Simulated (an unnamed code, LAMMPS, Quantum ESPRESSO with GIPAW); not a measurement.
# Melt-quench, DFT and GIPAW on a model phosphosilicate glass, part 3 of 3

LAMMPS, the unnamed code and Quantum ESPRESSO with GIPAW; PBE.

So far. Step 3 (Electric field gradients): Valence density in the bc plane at fractional x = 0.704, with atoms of Si and Ca and Na and O within 0.2 Å of it. It is the smooth field of the valence electrons, not physical close to the nuclei.

## 5. Magnetic response

Level of this step: DFT, PBE, plane-wave PAW (pslibrary 1.0.0 recipes), scalar-relativistic, GIPAW shieldings (Quantum ESPRESSO with GIPAW).

Linear response to a magnetic field of long wavelength gives the induced current, and from it the shielding tensor of every atom at once.

nmr.in reads:

```
&inputgipaw
  job = 'nmr'
  prefix = 'x'
  tmp_dir = './tmp/'
  restart_mode = 'from_scratch'
  verbosity = 'low'
  q_gipaw = 0.01
  spline_ps = .true.
  conv_threshold = 1.0d-12
  use_nmr_macroscopic_shape = .false.
  pawproj(1) = .true.
  pawproj(2) = .true.
  pawproj(3) = .true.
  pawproj(4) = .true.
  pawproj(5) = .true.
/
```

Run with:

```sh
mpirun -np 4 gipaw.x -in nmr.in > nmr.out
```

Log:

```text
[banner, memory and clock lines left out]
[a note of our patched build left out]

     Parallelizing q-star over 1 images

     IMPORTANT: XC functional enforced from input :
     Exchange-correlation= PBE
                           (   1   4   3   4   0   0   0)
     Any further DFT definition will be discarded
     Please, verify this is what you really want

     Check: negative core charge=   -0.000001
[...]
projs nearly linearly dependent: l=0  n1,n2= 1, 2  s=  0.99170024
[...]
alpha_pv=     99.6119 eV

     spline_ps is .false., expect some extrapolation errors

     q-space interpolation up to    84.00 Rydberg

     GIPAW job: nmr
     NMR macroscopic correction: no
[...]
Computing the magnetic susceptibility     isolve=0    ethr=  0.1000E-11
     Starting from scratch
     k-point #    1 of     1      pool #  1

     End of magnetic susceptibility calculation

     f-sum rule (1st term):
          -231.2644          0.1123          0.1394
             0.1112       -231.3007          0.1803
             0.1337          0.1769       -231.2898

     f-sum rule (2nd term):
            -7.2372         -0.0078         -0.0023
            -0.0072         -7.2296          0.0034
            -0.0019          0.0040         -7.2483

     f-sum rule (should be  -238.4635):
          -238.5017          0.1044          0.1371
             0.1041       -238.5304          0.1837
             0.1318          0.1810       -238.5381

[... susceptibilities left out ...]
     Contributions to the NMR chemical shifts: -------------------------------

     Macroscopic shape contribution in ppm:                    0.00
             0.0000          0.0000          0.0000
             0.0000          0.0000          0.0000
             0.0000          0.0000          0.0000

     Core contribution in ppm:

     Atom  1  P   pos: (  0.295351  0.770985  0.750847)  core sigma:         908.79
     Atom  2  P   pos: (  0.030366  0.240450  0.280699)  core sigma:         908.79
     Atom  3  Si  pos: (  0.403627  0.689173  0.302527)  core sigma:         837.79
     Atom  4  Si  pos: (  0.575213  0.445199  0.135238)  core sigma:         837.79
     Atom  5  Si  pos: (  0.803444  0.739736  0.947071)  core sigma:         837.79
     Atom  6  Si  pos: (  0.176992  0.205488  0.588672)  core sigma:         837.79
     Atom  7  Si  pos: (  1.035835  0.767973  0.291965)  core sigma:         837.79
     Atom  8  Si  pos: (  0.725079  0.312610  0.437917)  core sigma:         837.79
     Atom  9  Ca  pos: (  0.459586  0.480512  0.669863)  core sigma:        1265.05
     Atom 10  Ca  pos: (  0.467342  0.075414 -0.053612)  core sigma:        1265.05
     Atom 11  Ca  pos: (  0.702578  0.723077  0.562013)  core sigma:        1265.05
     Atom 12  Na  pos: (  0.840829  0.400541  0.824785)  core sigma:         377.27
     Atom 13  Na  pos: (  0.022023  0.524622  0.612821)  core sigma:         377.27
     Atom 14  Na  pos: (  0.701460  0.071260  0.208917)  core sigma:         377.27
     Atom 15  Na  pos: (  0.898695  0.078474  0.672575)  core sigma:         377.27
     Atom 16  Na  pos: (  0.428572  0.156102  0.393959)  core sigma:         377.27
     Atom 17  Na  pos: (  0.167830  0.583775  0.990804)  core sigma:         377.27
     Atom 18  O   pos: (  0.722196  0.555665  0.109302)  core sigma:         271.07
     Atom 19  O   pos: (  0.482303  0.632868  0.456337)  core sigma:         271.07
     Atom 20  O   pos: (  0.706323  0.432353  0.573794)  core sigma:         271.07
     Atom 21  O   pos: (  0.213928  0.870893  0.619448)  core sigma:         271.07
     Atom 22  O   pos: (  0.696300  0.049370  0.888555)  core sigma:         271.07
[...]
Atom 40  O   pos: (  0.061201  0.321401  0.135672)  core sigma:         271.07

     Bare contribution in ppm:

     Atom  1  P   pos: (  0.295351  0.770985  0.750847)  bare sigma:         -42.10
[...]
Atom 16  Na  pos: (  0.428572  0.156102  0.393959)  Total sigma:         533.00
[...]
Na     16    anisotropy:     38.12    eta:    0.8714
[...]
Atom 17  Na  pos: (  0.167830  0.583775  0.990804)  Total sigma:         539.58
[...]
Na     17    anisotropy:     24.64    eta:    0.3893
[...]
Atom 18  O   pos: (  0.722196  0.555665  0.109302)  Total sigma:         190.44
[...]
O      18    anisotropy:     70.06    eta:    0.0909
[...]
Atom 19  O   pos: (  0.482303  0.632868  0.456337)  Total sigma:          99.20
[...]
O      19    anisotropy:     82.64    eta:    0.8836
[...]
Atom 20  O   pos: (  0.706323  0.432353  0.573794)  Total sigma:         148.34
[...]
O      20    anisotropy:     79.48    eta:    0.8096
[...]
Atom 21  O   pos: (  0.213928  0.870893  0.619448)  Total sigma:         125.56
[...]
O      21    anisotropy:     85.05    eta:    0.3350
[...]
Atom 22  O   pos: (  0.696300  0.049370  0.888555)  Total sigma:         152.12
[...]
O      22    anisotropy:    121.98    eta:    0.2147
[...]
Atom 23  O   pos: (  0.700799  0.134936  0.476880)  Total sigma:         167.07
[...]
O      23    anisotropy:    123.34    eta:    0.1859
[...]
Atom 24  O   pos: (  0.031580  0.267338  0.673051)  Total sigma:         198.77
[...]
O      24    anisotropy:     61.15    eta:    0.3236
[...]
Atom 25  O   pos: (  0.214069  0.689443  0.320876)  Total sigma:         204.92
[...]
O      25    anisotropy:     93.79    eta:    0.0271
[...]
Atom 26  O   pos: (  0.924069  0.718590  0.424612)  Total sigma:         159.17
[...]
O      26    anisotropy:    130.36    eta:    0.3876
[...]
Atom 27  O   pos: (  0.168707  0.246424  0.394699)  Total sigma:         147.38
[...]
O      27    anisotropy:     84.66    eta:    0.0093
[...]
Atom 28  O   pos: (  0.472536  0.850251  0.247020)  Total sigma:         164.40
[...]
O      28    anisotropy:    116.52    eta:    0.3124
[...]
Atom 29  O   pos: (  0.426065  0.551615  0.170707)  Total sigma:         185.09
[...]
O      29    anisotropy:     62.06    eta:    0.1131
[...]
Atom 30  O   pos: (  0.978555  0.706270  0.125662)  Total sigma:         188.92
[...]
O      30    anisotropy:     68.38    eta:    0.2337
[...]
Atom 31  O   pos: (  0.249394  0.847376  0.898954)  Total sigma:          96.74
[...]
O      31    anisotropy:     27.18    eta:    0.3868
[...]
Atom 32  O   pos: ( -0.012598  0.071426  0.247276)  Total sigma:         164.28
[...]
O      32    anisotropy:    102.19    eta:    0.0606
[...]
Atom 33  O   pos: (  0.608296  0.338077  0.287961)  Total sigma:         183.01
[...]
O      33    anisotropy:     82.30    eta:    0.2033
[...]
Atom 34  O   pos: (  0.470471  0.774115  0.733947)  Total sigma:         116.68
[...]
O      34    anisotropy:    -42.49    eta:    0.6670
[...]
Atom 35  O   pos: (  0.530150  0.387539  0.917249)  Total sigma:         152.48
[...]
O      35    anisotropy:    -72.80    eta:    0.7465
[...]
Atom 36  O   pos: (  0.236097  0.607862  0.733213)  Total sigma:         130.93
[...]
O      36    anisotropy:    -34.22    eta:    0.8535
[...]
Atom 37  O   pos: (  0.895299  0.342596  0.353105)  Total sigma:         149.22
[...]
O      37    anisotropy:     83.42    eta:    0.2033
[...]
Atom 38  O   pos: (  0.345065  0.257734  0.636034)  Total sigma:         129.29
[...]
O      38    anisotropy:    107.40    eta:    0.3210
[...]
Atom 39  O   pos: (  0.850732  0.677936  0.780019)  Total sigma:         163.90
[...]
O      39    anisotropy:     66.89    eta:    0.4564
[...]
Atom 40  O   pos: (  0.061201  0.321401  0.135672)  Total sigma:         160.19
[...]
O      40    anisotropy:     92.52    eta:    0.1400
[...]
```

This build of gipaw.x prints that it isn't audited and that its numbers are no references by themselves.

The f-sum rule, a check on cutoff and mesh, is missed by at most 0.075 electrons on its diagonal, or 0.002 an atom. Its off-diagonal terms don't vanish on a single k-point.

## 6. Sites, surroundings and shifts

To read the numbers as a spectroscopist would, each atom is sorted by its first and second neighbours.

To turn shieldings into shifts, lines fitted to measured solids are used. 29Si: δ = (307.6 − σ) / 1.246, zero at TMS, fitted to 11 measured sites in Al2Si2O5(OH)4, Al2SiO5, BaSiO3, Li2Si2O5, LiAlSi2O6, Mg3Si4O10(OH)2, Na2Si2O5, SiO2 and SrLi2SiO4 and others, with a scatter of 1.4 ppm (standard error over the points kept); 31P: δ = (280.8 − σ) / 1.327, zero at 85 % H3PO4, fitted to 6 measured sites in AlPO4, BPO4, CaHPO4·2H2O, GaPO4, Li3PO4 and NH4H2PO4, with a scatter of 0.93 ppm (standard error over the points kept); 23Na: δ = (558.5 − σ) / 1.367, zero at aqueous Na+, fitted to 5 measured sites in Na2S, Na2Si2O5, NaCl, NaF and NaOH, with a scatter of 2.9 ppm (standard error over the points kept). Those crystals were relaxed in atoms and cell by the unnamed code on the PAW set used for this model (soft_1). The σ that goes into the lines is σ_iso plus the shape term of a spherical sample, 7.6 ppm here. No line is used for 43Ca: fewer than four measured compounds were at hand. The silicon line rests on four-coordinate oxides alone. Of the shifts, some of 31P (fitted from -29.55 to 10.8 ppm) and some of 23Na (fitted from 7.17 to 49.8 ppm) lie beyond the fitted range, where the error can exceed the scatter.

The shieldings hold no macroscopic shape term. Neighbours count within bond cut-offs, each next neighbour once, also across a shared edge; Qn counts bridges to any network cation, and angles are those at anions between two network cations; modifiers count anions within a fixed reach (Li 2.6, Na and Ca 3.0, Sr 3.2, Ba 3.4, K 3.45 Å to O), and bonds to H stay out of an anion's mean; (×n) marks like atoms. Qn is a tetrahedron with n bridging anions; a number in brackets is a coordination number. C_Q is for 23Na, 17O and 43Ca.

| atom | surroundings | further | mean bond (Å) | bridge angle (°) | σ_iso (ppm) | span (ppm) | δ_iso (ppm) | C_Q (MHz) | η_Q |
| --- | --- | --- | --- | --- | --- | --- | --- | --- | --- |
| P1 | Q1 | next 1 Si | 1.562 | 118 | 268.7 | 103.9 | 3.4 | - | - |
| P2 | Q3 | next 3 Si | 1.552 | 144 | 314.1 | 187.2 | -30.9 | - | - |
| Si3 | Q2 | next 2 Si | 1.651 | 146 | 413.4 | 107.6 | -91.0 | - | - |
| Si4 | Q3 | next 3 Si | 1.645 | 143 | 416.7 | 79.8 | -93.7 | - | - |
| Si5 | Q2 | next 2 Si | 1.646 | 148 | 409.1 | 106.5 | -87.6 | - | - |
| Si6 | Q2 | next 2 P | 1.662 | 124 | 402.4 | 201.2 | -82.2 | - | - |
| Si7 | Q3 | next 1 P, 2 Si | 1.642 | 153 | 433.1 | 138.4 | -106.9 | - | - |
| Si8 | Q2 | next 1 P, 1 Si | 1.656 | 145 | 414.2 | 166.1 | -91.7 | - | - |
| Ca9 | Ca[6] | - | 2.391 | - | 1045 | 51 | - | -3.14 | 0.44 |
| Ca10 | Ca[6] | - | 2.418 | - | 1076 | 49 | - | -1.93 | 0.97 |
| Ca11 | Ca[6] | - | 2.422 | - | 1067 | 124 | - | 3.49 | 0.25 |
| Na12 | Na[6] | - | 2.635 | - | 558.2 | 9.2 | -5.4 | 1.81 | 0.24 |
| Na13 | Na[5] | - | 2.469 | - | 533.1 | 41.1 | 13.0 | 4.10 | 0.83 |
| Na14 | Na[6] | - | 2.524 | - | 530.0 | 43.1 | 15.2 | -4.74 | 0.99 |
| Na15 | Na[5] | - | 2.516 | - | 536.0 | 57.8 | 10.9 | -4.55 | 0.39 |
| Na16 | Na[6] | - | 2.507 | - | 533.0 | 49.2 | 13.1 | -3.80 | 0.76 |
| Na17 | Na[6] | - | 2.418 | - | 539.6 | 27.8 | 8.2 | -2.39 | 0.52 |
| O18 | bridging Si-O-Si | near 1 Na | 1.650 | 155 | 190.4 | - | - | -6.16 | 0.03 |
| O19 | non-bridging Si-O | near 2 Ca | 1.605 | - | 99.2 | - | - | -3.21 | 0.41 |
| O20 | non-bridging Si-O | near 2 Ca, 2 Na | 1.608 | - | 148.3 | - | - | -3.65 | 0.20 |
| O21 | bridging P-O-Si | near 2 Na | 1.664 | 118 | 125.6 | - | - | -6.37 | 0.42 |
| O22 | non-bridging Si-O | near 1 Ca, 2 Na | 1.619 | - | 152.1 | - | - | -3.13 | 0.35 |
| O23 | non-bridging Si-O | near 1 Ca, 3 Na | 1.621 | - | 167.1 | - | - | -3.46 | 0.25 |
| O24 | non-bridging Si-O | near 3 Na | 1.582 | - | 198.8 | - | - | -3.32 | 0.49 |
| O25 | bridging Si-O-Si | near 1 Na | 1.654 | 163 | 204.9 | - | - | -6.67 | 0.14 |
| O26 | non-bridging Si-O | near 1 Ca, 2 Na | 1.593 | - | 159.2 | - | - | -3.46 | 0.52 |
| O27 | bridging P-O-Si | near 1 Na | 1.668 | 130 | 147.4 | - | - | -7.22 | 0.35 |
| O28 | non-bridging Si-O | near 1 Ca, 2 Na | 1.623 | - | 164.4 | - | - | -3.47 | 0.13 |
| O29 | bridging Si-O-Si | near 1 Na | 1.671 | 129 | 185.1 | - | - | -5.38 | 0.47 |
| O30 | bridging Si-O-Si | near 1 Na | 1.662 | 141 | 188.9 | - | - | -5.93 | 0.34 |
| O31 | non-bridging P-O | near 1 Ca, 1 Na | 1.527 | - | 96.7 | - | - | -4.68 | 0.34 |
| O32 | bridging P-O-Si | near 1 Na | 1.636 | 156 | 164.3 | - | - | -8.11 | 0.32 |
| O33 | bridging Si-O-Si | near 2 Na | 1.684 | 144 | 183.0 | - | - | -5.79 | 0.22 |
| O34 | non-bridging P-O | near 3 Ca | 1.554 | - | 116.7 | - | - | -5.50 | 0.30 |
| O35 | non-bridging Si-O | near 2 Ca, 1 Na | 1.618 | - | 152.5 | - | - | -3.11 | 0.06 |
| O36 | non-bridging P-O | near 1 Ca, 2 Na | 1.541 | - | 130.9 | - | - | -5.22 | 0.03 |
| O37 | bridging P-O-Si | - | 1.631 | 147 | 149.2 | - | - | -7.95 | 0.24 |
| O38 | non-bridging Si-O | near 2 Ca, 1 Na | 1.610 | - | 129.3 | - | - | -3.07 | 0.39 |
| O39 | non-bridging Si-O | near 1 Ca, 3 Na | 1.628 | - | 163.9 | - | - | -2.93 | 0.08 |
| O40 | non-bridging P-O | near 2 Na | 1.492 | - | 160.2 | - | - | -5.43 | 0.27 |

Gathered by surroundings (P_Q = |C_Q| (1 + η²/3)^½):

| nucleus | surroundings | atoms | scale | mean (ppm) | range (ppm) | mean P_Q (MHz) |
| --- | --- | --- | --- | --- | --- | --- |
| 29Si | Q2 | 4 | δ_iso | -88.1 | -91.7 to -82.2 | - |
| 29Si | Q3 | 2 | δ_iso | -100.3 | -106.9 to -93.7 | - |
| 31P | Q1 | 1 | δ_iso | 3.4 | - | - |
| 31P | Q3 | 1 | δ_iso | -30.9 | - | - |
| 23Na | Na[5] | 2 | δ_iso | 11.9 | 10.9 to 13.0 | 4.61 |
| 23Na | Na[6] | 4 | δ_iso | 7.8 | -5.4 to 15.2 | 3.48 |
| 17O | non-bridging P-O | 4 | σ_iso | 126.1 | 96.7 to 160.2 | 5.27 |
| 17O | bridging P-O-Si | 4 | σ_iso | 146.6 | 125.6 to 164.3 | 7.55 |
| 17O | non-bridging Si-O | 10 | σ_iso | 153.5 | 99.2 to 198.8 | 3.34 |
| 17O | bridging Si-O-Si | 5 | σ_iso | 190.5 | 183.0 to 204.9 | 6.06 |
| 43Ca | Ca[6] | 3 | σ_iso | 1063 | 1045 to 1076 | 2.99 |

Simulated spectrum: 29Si MAS at 10 kHz, 11.7 T (99.0 MHz), lines broadened by 4 ppm; rigid lattice, with dipolar and J couplings left out.

δ (ppm), intensity and a bar:
```
       47       0.00 
       37       0.00 
       26       0.00 
       16       0.01 
        6       0.00 
       -5       0.01 
      -15       0.00 
      -25       0.00 
      -35       0.00 
      -46       0.00 
      -56       0.00 
      -66       0.00 
      -77       0.02 #
      -83       0.38 ###########
      -87       0.45 #############
      -92       1.00 ##############################
      -97       0.10 ###
     -107       0.39 ############
     -107       0.38 ###########
     -118       0.00 
     -128       0.00 
     -138       0.00 
     -149       0.00 
     -159       0.00 
     -169       0.00 
     -179       0.00 
     -190       0.01 
     -200       0.00 
     -210       0.00 
     -221       0.00 
     -231       0.00 
     -241       0.00 
     -251       0.00 
     -262       0.00 
     -272       0.00 
     -282       0.00 
     -293       0.00 
     -303       0.00 
     -312       0.00
```

Well-separated maxima, weaker and overlapping ones left out (ppm: height): -83: 0.38, -92: 1.00, -107: 0.39. Spinning sidebands lie 101 ppm apart.

Simulated spectrum: 31P MAS at 30 kHz, 9.4 T (162.2 MHz), lines broadened by 6 ppm; rigid lattice, with dipolar and J couplings left out.

δ (ppm), intensity and a bar:
```
      193       0.00 
      180       0.00 
      167       0.00 
      154       0.02 #
      142       0.00 
      129       0.00 
      116       0.00 
      103       0.00 
       90       0.00 
       78       0.00 
       65       0.00 
       52       0.00 
       39       0.00 
       26       0.00 
       13       0.02 #
        4       1.00 ##############################
        1       0.60 ##################
      -12       0.01 
      -25       0.11 ###
      -30       0.97 #############################
      -38       0.06 ##
      -51       0.01 
      -63       0.00 
      -76       0.00 
      -89       0.00 
     -102       0.00 
     -115       0.00 
     -128       0.00 
     -140       0.00 
     -153       0.00 
     -166       0.00 
     -179       0.00 
     -192       0.00 
     -204       0.00 
     -217       0.01 
     -230       0.00 
     -243       0.00 
     -255       0.00
```

Well-separated maxima, weaker and overlapping ones left out (ppm: height): 4: 1.00, -30: 0.97. Spinning sidebands lie 185 ppm apart.

## 7. Beside measured glasses

The compositions differ from the model's, so these are comparisons of like units and no test of the model as a whole.

| nucleus | unit | quantity | model, mean | atoms | measured | in | source |
| --- | --- | --- | --- | --- | --- | --- | --- |
| 29Si | Q2 | δ_iso | -88.1 ppm | 4 | -83 ppm | CaO–SiO2−(P2O5) glasses | “Local structures of mesoporous bioactive glasses and their surface alterations in vitro: inferences from solid-state nuclear magnetic resonance” (2012; pmc:3270387), quoting earlier work |
| 29Si | Q3 | δ_iso | -100.3 ppm | 2 | -90 ppm | CaO–SiO2−(P2O5) glasses | “Local structures of mesoporous bioactive glasses and their surface alterations in vitro: inferences from solid-state nuclear magnetic resonance” (2012; pmc:3270387), quoting earlier work |

## 8. Summary of results

```
non-bridging anions per network cation : 1.75
29Si in Q2                             : 4 atoms, mean δ_iso -88.1 ppm
29Si in Q3                             : 2 atoms, mean δ_iso -100.3 ppm
31P in Q1                              : 1 atom, mean δ_iso 3.4 ppm
31P in Q3                              : 1 atom, mean δ_iso -30.9 ppm
23Na, Na with 5 neighbours             : 2 atoms, mean δ_iso 11.9 ppm, mean P_Q 4.61 MHz
23Na, Na with 6 neighbours             : 4 atoms, mean δ_iso 7.8 ppm, mean P_Q 3.48 MHz
17O, non-bridging P-O                  : 4 atoms, mean σ_iso 126.1 ppm, mean P_Q 5.27 MHz
17O, bridging P-O-Si                   : 4 atoms, mean σ_iso 146.6 ppm, mean P_Q 7.55 MHz
17O, non-bridging Si-O                 : 10 atoms, mean σ_iso 153.5 ppm, mean P_Q 3.34 MHz
17O, bridging Si-O-Si                  : 5 atoms, mean σ_iso 190.5 ppm, mean P_Q 6.06 MHz
43Ca, Ca with 6 neighbours             : 3 atoms, mean σ_iso 1063 ppm, mean P_Q 2.99 MHz
```

**Reading.** The 40 atoms fall into 11 classes of surroundings; 29Si covers δ_iso -106.9 to -82.2 ppm over Q2 and Q3. The mean 29Si shift falls with the number of bridging anions, by 12 ppm per bridge from Q2 to Q3, the order on which Qn assignments rest, though with so few atoms angles weigh in as well. The mean 31P shift falls with the number of bridging anions, by 17 ppm per bridge from Q1 to Q3, the order on which Qn assignments rest, though with so few atoms angles weigh in as well. The 23Na classes overlap, and bond length explains only part of their spread (correlation with the shift -0.67 over 6 atoms). Non-bridging oxygens have smaller couplings than bridging ones (mean P_Q 3.9 against 6.7 MHz), as their bonds to the modifiers are more ionic. The cell shrank by 1.9 % in volume. Of the shifts compared, 29Si in Q3 lies farthest from the measured value, by 10.3 ppm, and 29Si in Q2 nearest, by 5.1 ppm. The shares of structural units belong to this one small cell, cooled at 50 K/ps, and are not those of a real glass; strain and the lack of motion tend to raise C_Q of tetrahedral and modifier sites. In tests on four oxide crystals this set-up gave field gradients 4 to 9 % above those of a second PAW code at oxygen, and 6 % below at Al in corundum. Semilocal functionals place the empty d states of Ca too low, which deshields neighbouring O and F too much. The response used a single k-point, (¼, ¼, ¼). In tests on three oxide cells of about 25 atoms that left errors of 1 to 3.5 ppm on Si and Al, under 1 ppm on B, Li and H and 5 to 12 ppm on O (r.m.s., against a shifted 2×2×2 mesh); other nuclei were not tested. Spans missed by up to 10 ppm on Si and Al and by tens of ppm on O, so none are given for anions.

[Banner, clock, file and message-heading lines were taken out of the pw.x and gipaw.x logs.]

[Logs are printed without paths, hosts, clocks, repeated set-up lines and the standing remarks that a program may print on its own settings, such as how far it seeks lower states.]

[Hosts, paths, dates, database ids (printed as entryN), source tags and the programs' standing remarks are cut or masked in the printed files.]

[Where a shifted k mesh is named, it is that of the shielding runs; field gradients and relaxations by the unnamed code can have run on the unshifted mesh.]

[This study's Quantum ESPRESSO runs used a patched development version (8.0dev).]
